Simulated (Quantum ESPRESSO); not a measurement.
# KClO3: valence-band photoemission, part 5 of 11

What would valence photoemission of KClO3 look like, and what sets its shape?

Quantum ESPRESSO 7.5; DFT, PBEsol, plane waves, ultrasoft GBRV pseudopotentials, scalar-relativistic (the session's first sound run).

So far. Step 5 (The base run: bands): At this level the gap is 5.14 eV on the path. Step 5 (The base run: bands): The path shows a direct gap of 5.14 eV (valence top at T, conduction bottom at T).

## Step 6: With LDA: self-consistent run

This step: DFT, LDA, plane waves, ultrasoft GBRV pseudopotentials, scalar-relativistic (Quantum ESPRESSO 7.5).

The run is repeated with LDA on the same cell, to see how much the levels hang on the functional.

Contents of scf.in:

```
&control
  calculation = 'scf'
  prefix = 'pes'
  outdir = './tmp'
  pseudo_dir = './pp'
  tprnfor = .true.
  tstress = .true.
/
&system
  ibrav = 0
  nat = 5
  ntyp = 3
  ecutwfc = 40.0
  ecutrho = 200.0
  occupations = 'smearing'
  nbnd = 31
  smearing = 'fd'
  degauss = 0.00147
/
&electrons
  conv_thr = 3e-08
  mixing_beta = 0.5
  electron_maxstep = 120
/
ATOMIC_SPECIES
K 39.0983 k_lda_v1.4.uspp.F.UPF
Cl 35.4500 cl_lda_v1.4.uspp.F.UPF
O 15.9990 o_lda_v1.2.uspp.F.UPF
CELL_PARAMETERS angstrom
 2.912008200 1.681248718 3.034903401
 -2.912008200 1.681248718 3.034903401
 0.000000000 -3.362497436 3.034903401
ATOMIC_POSITIONS crystal
K 0.981463000 0.981463000 0.981463000
Cl 0.489136000 0.489136000 0.489136000
O 0.412752000 0.412752000 0.828861000
O 0.412752000 0.828861000 0.412752000
O 0.828861000 0.412752000 0.412752000
K_POINTS automatic
6 6 6 0 0 0
```

Started as:

```sh
OMP_NUM_THREADS=1 mpirun -n 4 pw.x -nk 4 -in scf.in > scf.out
```

Output:

```text
[banner, memory and clock lines left out]
Program PWSCF v.7.5 starts

          URL

     Message from routine setup:
     using ibrav=0 with symmetry is DISCOURAGED, use correct ibrav instead

     G-vector sticks info

     bravais-lattice index     =            0
     lattice parameter (alat)  =       8.5597  a.u.
     unit-cell volume          =     601.6131 (a.u.)^3
     number of atoms/cell      =            5
     number of atomic types    =            3
     number of electrons       =        34.00
     number of Kohn-Sham states=           31
     kinetic-energy cutoff     =      40.0000  Ry
     charge density cutoff     =     200.0000  Ry
     scf convergence threshold =      3.0E-08
     mixing beta               =       0.5000
     number of iterations used =            8  plain     mixing
     Exchange-correlation= SLA  PZ   NOGX NOGC
                           (   1   1   0   0   0   0   0)

     celldm(1)=   8.559652  celldm(2)=   0.000000  celldm(3)=   0.000000
     celldm(4)=   0.000000  celldm(5)=   0.000000  celldm(6)=   0.000000

     crystal axes: (cart. coord. in units of alat)
               a(1) = (   0.642888   0.371172   0.670020 )
               a(2) = (  -0.642888   0.371172   0.670020 )
               a(3) = (   0.000000  -0.742343   0.670020 )

     reciprocal axes: (cart. coord. in units 2 pi/alat)
               b(1) = (  0.777740  0.449029  0.497498 )
               b(2) = ( -0.777740  0.449029  0.497498 )
               b(3) = (  0.000000 -0.898057  0.497498 )

     PseudoPot. # 1 for K  read from file:
     ./pp/k_lda_v1.4.uspp.F.UPF
     Pseudo is Ultrasoft + core correction, Zval =  9.0
     Generated by new atomic code, or converted to UPF format
     Using radial grid of  841 points,  6 beta functions with:
                l(1) =   0
                l(2) =   0
                l(3) =   1
                l(4) =   1
                l(5) =   2
                l(6) =   2
     Q(r) pseudized with  6 coefficients,  rinner =    1.500   1.500   1.500
                                                       1.500   1.500

     PseudoPot. # 2 for Cl read from file:
     ./pp/cl_lda_v1.4.uspp.F.UPF
     Pseudo is Ultrasoft + core correction, Zval =  7.0
     Generated by new atomic code, or converted to UPF format
     Using radial grid of  909 points,  6 beta functions with:
                l(1) =   0
                l(2) =   0
                l(3) =   1
                l(4) =   1
                l(5) =   2
                l(6) =   2
     Q(r) pseudized with  8 coefficients,  rinner =    1.300   1.300   1.300
                                                       1.300   1.300

     PseudoPot. # 3 for O  read from file:
     ./pp/o_lda_v1.2.uspp.F.UPF
     Pseudo is Ultrasoft + core correction, Zval =  6.0
     Generated by new atomic code, or converted to UPF format
     Using radial grid of  737 points,  5 beta functions with:
                l(1) =   0
                l(2) =   0
                l(3) =   1
                l(4) =   1
                l(5) =   2
     Q(r) pseudized with  8 coefficients,  rinner =    0.900   0.900   0.900
                                                       0.900   0.900

     atomic species   valence    mass     pseudopotential
     K                 9.00    39.09830     K ( 1.00)
     Cl                7.00    35.45000     Cl( 1.00)
     O                 6.00    15.99900     O ( 1.00)

      6 Sym. Ops. (no inversion) found

   Cartesian axes

     site n.     atom                  positions (alat units)
         1        K      tau(   1) = (   0.0000000  -0.0000000   1.9727990  )
         2        Cl     tau(   2) = (   0.0000000   0.0000000   0.9831924  )
         3        O      tau(   3) = (   0.0000000  -0.3088957   1.1084573  )
         4        O      tau(   4) = (  -0.2675115   0.1544478   1.1084573  )
         5        O      tau(   5) = (   0.2675115   0.1544478   1.1084573  )

     number of k points=    32  Fermi-Dirac smearing, width (Ry)=  0.0015
                       cart. coord. in units 2pi/alat
        k(    1) = (   0.0000000   0.0000000   0.0000000), wk =   0.0092593
        k(    2) = (   0.0000000  -0.1496762   0.0829163), wk =   0.0555556
        k(    3) = (   0.0000000  -0.2993524   0.1658326), wk =   0.0555556
        k(    4) = (   0.0000000   0.4490286  -0.2487489), wk =   0.0277778
        k(    5) = (  -0.1296234  -0.0748381   0.1658326), wk =   0.0555556
        k(    6) = (  -0.1296234  -0.2245143   0.2487489), wk =   0.1111111
        k(    7) = (  -0.1296234   0.5238667  -0.1658326), wk =   0.1111111
        k(    8) = (  -0.1296234   0.3741905  -0.0829163), wk =   0.1111111
        k(    9) = (  -0.1296234   0.2245143   0.0000000), wk =   0.0555556
        k(   10) = (  -0.2592468  -0.1496762   0.3316651), wk =   0.0555556
        k(   11) = (  -0.2592468   0.5987048  -0.0829163), wk =   0.1111111
        k(   12) = (  -0.2592468   0.4490286  -0.0000000), wk =   0.0555556
        k(   13) = (   0.3888702   0.2245143  -0.4974977), wk =   0.0277778
        k(   14) = (   0.0000000   0.0000000   0.2487489), wk =   0.0185185
        k(   15) = (   0.0000000  -0.1496762   0.3316651), wk =   0.0555556
        k(   16) = (   0.0000000   0.5987048  -0.0829163), wk =   0.0555556
[...]
k(   25) = (   0.5184936  -0.0000000  -0.2487489), wk =   0.0555556
        k(   26) = (   0.3888702   0.2245143  -0.2487489), wk =   0.0555556
        k(   27) = (   0.0000000   0.0000000   0.4974977), wk =   0.0185185
        k(   28) = (   0.0000000   0.7483810   0.0829163), wk =   0.0555556
        k(   29) = (   0.0000000   0.5987048   0.1658326), wk =   0.0555556
        k(   30) = (   0.6481170   0.3741905  -0.3316651), wk =   0.0555556
        k(   31) = (   0.6481170   0.2245143  -0.2487489), wk =   0.0555556
        k(   32) = (   0.0000000   0.0000000  -0.7462466), wk =   0.0092593

     Dense  grid:    28717 G-vectors     FFT dimensions: (  40,  40,  40)

     Smooth grid:    20537 G-vectors     FFT dimensions: (  36,  36,  36)

     Check: negative core charge=   -0.000002

     Initial potential from superposition of free atoms

     starting charge      33.4972, renormalised to      34.0000

     negative rho (up, down):  1.230E-02 0.000E+00
     Starting wfcs are   24 randomized atomic wfcs +    7 random wfcs

     per-process dynamical memory:    46.9 Mb

     Self-consistent Calculation

     iteration #  1     ecut=    40.00 Ry     beta= 0.50
     Davidson diagonalization with overlap
     ethr =  1.00E-02,  avg # of iterations =  7.9

     negative rho (up, down):  9.966E-03 0.000E+00
[...]
iteration #  8     ecut=    40.00 Ry     beta= 0.50
     Davidson diagonalization with overlap
     ethr =  4.28E-10,  avg # of iterations =  5.0

     negative rho (up, down):  7.412E-03 0.000E+00

     End of self-consistent calculation

          k = 0.0000 0.0000 0.0000 (  2561 PWs)   bands (ev):

   -25.4640 -22.0707 -16.8410 -16.8410  -9.1541  -9.1226  -9.1226  -8.5454
    -5.0917  -4.8242  -4.8242  -0.6961  -0.6961   0.3422   0.3422   1.0718
     1.3772   7.1870   8.4844   8.4844   8.6712  10.0861  10.0861  12.1934
    12.1934  12.3429  14.1415  14.1415  14.1579  16.0353  16.4194

          k = 0.0000-0.1497 0.0829 (  2563 PWs)   bands (ev):

   -25.4625 -22.0664 -16.8573 -16.8399  -9.2072  -9.1249  -9.1243  -8.5193
    -5.1415  -4.8060  -4.6765  -0.7445  -0.7101   0.2659   0.3213   1.1632
     1.3261   7.4562   8.2920   8.4982   8.7669  10.2027  10.2214  11.9270
    12.1526  12.2846  13.6816  14.3328  14.3331  16.1936  16.4083

          k = 0.0000-0.2994 0.1658 (  2583 PWs)   bands (ev):

   -25.4595 -22.0578 -16.8899 -16.8377  -9.2988  -9.1307  -9.1294  -8.4783
    -5.1516  -4.7687  -4.4725  -0.8796  -0.7378   0.2110   0.2787   1.2257
     1.3130   7.6689   8.3677   8.5242   8.9388  10.2960  10.5148  11.6560
    12.0576  12.0831  13.0262  14.6705  14.6792  15.7443  16.4132

          k = 0.0000 0.4490-0.2487 (  2578 PWs)   bands (ev):

   -25.4580 -22.0535 -16.9062 -16.8366  -9.3400  -9.1335  -9.1317  -8.4615
    -5.1384  -4.7496  -4.3897  -0.9603  -0.7517   0.2123   0.2571   1.1763
     1.3877   7.4811   8.5365   8.9133   8.9515  10.1747  10.6754  11.6051
    11.9384  12.0541  12.7441  14.8024  14.8461  15.3974  16.3256

          k =-0.1296-0.0748 0.1658 (  2562 PWs)   bands (ev):

   -25.4615 -22.0615 -16.8598 -16.8492  -9.2216  -9.1307  -9.1255  -8.5623
    -5.1119  -4.7069  -4.7011  -0.7766  -0.7416   0.2472   0.3948   1.2068
     1.3442   7.5395   8.1856   8.3244   8.7683  10.2316  10.4564  11.9428
    12.1034  12.2095  13.7706  13.9078  14.4361  16.4398  16.8808

          k =-0.1296-0.2245 0.2487 (  2573 PWs)   bands (ev):

   -25.4589 -22.0520 -16.8890 -16.8501  -9.2857  -9.1371  -9.1281  -8.5623
[...]
11.9174  12.1238  13.1758  14.1550  14.7293  16.0044  16.3775

          k =-0.1296 0.5239-0.1658 (  2576 PWs)   bands (ev):

[...]
11.9565  12.1120  12.7421  14.4531  14.8457  15.5775  16.0816

          k =-0.1296 0.3742-0.0829 (  2573 PWs)   bands (ev):

[...]
11.9949  12.1247  13.0613  14.2321  14.9270  15.7455  16.0261

          k =-0.1296 0.2245 0.0000 (  2573 PWs)   bands (ev):

[...]
12.0627  12.2286  13.6601  14.0161  14.5635  16.0609  16.4038

          k =-0.2592-0.1497 0.3317 (  2572 PWs)   bands (ev):

[...]
11.9346  12.2310  13.3708  13.4324  14.3970  16.0797  16.7480

          k =-0.2592 0.5987-0.0829 (  2572 PWs)   bands (ev):

[...]
12.0822  12.1991  12.7593  13.5879  14.3123  16.0553  16.4266

          k =-0.2592 0.4490-0.0000 (  2575 PWs)   bands (ev):

[...]
11.9891  12.2024  13.1031  13.6284  14.7704  15.7883  16.2540

          k = 0.3889 0.2245-0.4975 (  2562 PWs)   bands (ev):

[...]
12.0650  12.3016  12.6819  12.8364  14.0515  16.3323  16.7901

          k = 0.0000 0.0000 0.2487 (  2567 PWs)   bands (ev):

[...]
12.2167  12.2167  13.7757  14.1531  14.1531  16.7470  16.8923

          k = 0.0000-0.1497 0.3317 (  2567 PWs)   bands (ev):

[...]
12.0660  12.2043  13.2557  14.1324  14.7233  15.8258  16.3891

          k = 0.0000 0.5987-0.0829 (  2577 PWs)   bands (ev):

[...]
11.9596  12.0746  12.7902  14.3911  14.9382  15.2525  16.2683

          k = 0.0000 0.4490-0.0000 (  2571 PWs)   bands (ev):

[...]
k = 0.0000 0.2994 0.0829 (  2579 PWs)   bands (ev):

[...]
k =-0.1296-0.0748 0.4146 (  2564 PWs)   bands (ev):

[...]
k =-0.1296 0.6735-0.0000 (  2569 PWs)   bands (ev):

[...]
k =-0.1296 0.5239 0.0829 (  2572 PWs)   bands (ev):

[...]
k =-0.1296 0.3742 0.1658 (  2580 PWs)   bands (ev):

[...]
k = 0.5185 0.2994-0.4146 (  2564 PWs)   bands (ev):

[...]
k = 0.5185 0.1497-0.3317 (  2563 PWs)   bands (ev):

[...]
k = 0.5185-0.0000-0.2487 (  2570 PWs)   bands (ev):

[...]
12.1297  12.3352  12.6801  13.9418  14.7900  15.6921  16.0779

          k = 0.3889 0.2245-0.2487 (  2575 PWs)   bands (ev):

[...]
11.9112  12.1291  13.1896  13.6419  14.1308  15.8003  16.6568

          k = 0.0000 0.0000 0.4975 (  2571 PWs)   bands (ev):

[...]
12.1476  12.1476  13.4252  14.0983  14.0983  14.8125  16.2200

          k = 0.0000 0.7484 0.0829 (  2566 PWs)   bands (ev):

[...]
12.0417  12.5140  12.9489  13.6222  14.3567  14.6580  16.1417

          k = 0.0000 0.5987 0.1658 (  2554 PWs)   bands (ev):

[...]
12.0025  12.0819  13.0902  13.8478  14.0967  14.9977  16.3704

          k = 0.6481 0.3742-0.3317 (  2560 PWs)   bands (ev):

[...]
-4.7763  -4.4535  -4.3677  -1.0304  -0.9723   0.5443   0.6293   1.4732
     1.7601   6.9810   7.0385   7.8369   9.7820  10.8490  11.4829  11.6624
    12.2839  12.9105  13.0742  13.1477  13.6721  14.6550  16.2182

          k = 0.6481 0.2245-0.2487 (  2566 PWs)   bands (ev):

   -25.4532 -22.0212 -16.9086 -16.8998  -9.3427  -9.1831  -9.1706  -8.7955
    -4.8375  -4.4710  -4.3896  -1.0917  -0.9528   0.4475   0.5758   1.3879
     1.7325   7.0975   7.2252   8.2108   9.7282  10.8373  11.1399  11.8746
    12.0866  12.5419  12.9454  13.4080  13.9869  14.8598  16.5281

          k = 0.0000 0.0000-0.7462 (  2556 PWs)   bands (ev):

   -25.4519 -22.0130 -16.9044 -16.9044  -9.4504  -9.1906  -9.1906  -8.8805
    -4.7417  -4.3744  -4.3744  -0.9948  -0.9948   0.6476   0.6476   1.5317
     1.8107   6.8816   6.8816   7.5634   9.8747  10.8573  11.6276  11.6276
    12.9425  12.9425  13.0874  13.2113  13.2113  13.9949  16.1311

     the Fermi energy is     6.4032 ev

!    total energy              =    -186.94082045 Ry
     estimated scf accuracy    <       0.00000003 Ry
     smearing contrib. (-TS)   =      -0.00000000 Ry
     internal energy E=F+TS    =    -186.94082045 Ry

     The total energy is F=E-TS. E is the sum of the following terms:
     one-electron contribution =     -90.88789113 Ry
     hartree contribution      =      59.13422239 Ry
     xc contribution           =     -39.85881501 Ry
     ewald contribution        =    -115.32833670 Ry

     convergence has been achieved in   8 iterations

     negative rho (up, down):  7.412E-03 0.000E+00

     Forces acting on atoms (cartesian axes, Ry/au):

     atom    1 type  1   force =     0.00000000   -0.00000000    0.00491717
     atom    2 type  2   force =    -0.00000000   -0.00000000    0.00846904
     atom    3 type  3   force =     0.00000000    0.01287305   -0.00446207
     atom    4 type  3   force =     0.01114839   -0.00643653   -0.00446207
     atom    5 type  3   force =    -0.01114839   -0.00643653   -0.00446207

     Total force =     0.025550     Total SCF correction =     0.000423

     Computing stress (Cartesian axis) and pressure

     negative rho (up, down):  7.412E-03 0.000E+00
          total   stress  (Ry/bohr**3)                   (kbar)     P=      -45.99
  -0.00034478  -0.00000000  -0.00000000          -50.72       -0.00       -0.00
   0.00000000  -0.00034478   0.00000000            0.00      -50.72        0.00
   0.00000000   0.00000000  -0.00024830            0.00        0.00      -36.53

     XML data file, charge density, pseudopotentials, collected wavefunctions

                                        0.00s GPU  (     410 calls)
```

Wall time 15 s (4 MPI ranks of Arm Neoverse V1, shared host); 58 s of CPU time.

Numbers from this step:

```
free energy       : -2543.4594 eV
Fermi energy      : 6.403 eV
pressure          : -4.599 GPa
gap on the k-mesh : 5.071 eV
```

At this level the gap is 5.07 eV on the k-mesh of the self-consistent run, which can miss the band edges.

[end of part 5 of 11]

[Logs are printed without paths, hosts, clocks, repeated set-up lines and the standing remarks that a program may print on its own settings, such as how far it seeks lower states.]

[Hosts, paths, dates, database ids (printed as entryN), source tags and the programs' standing remarks are cut or masked in the printed files.]

[Maps of the electrostatic potential energy from the unnamed code leave out the sawtooth potential of an applied field or a dipole correction, so their vacuum need not be flat; work functions include it.]

[Peak lists hold at most the 14 tallest peaks of each spectrum; further lines can be left out.]
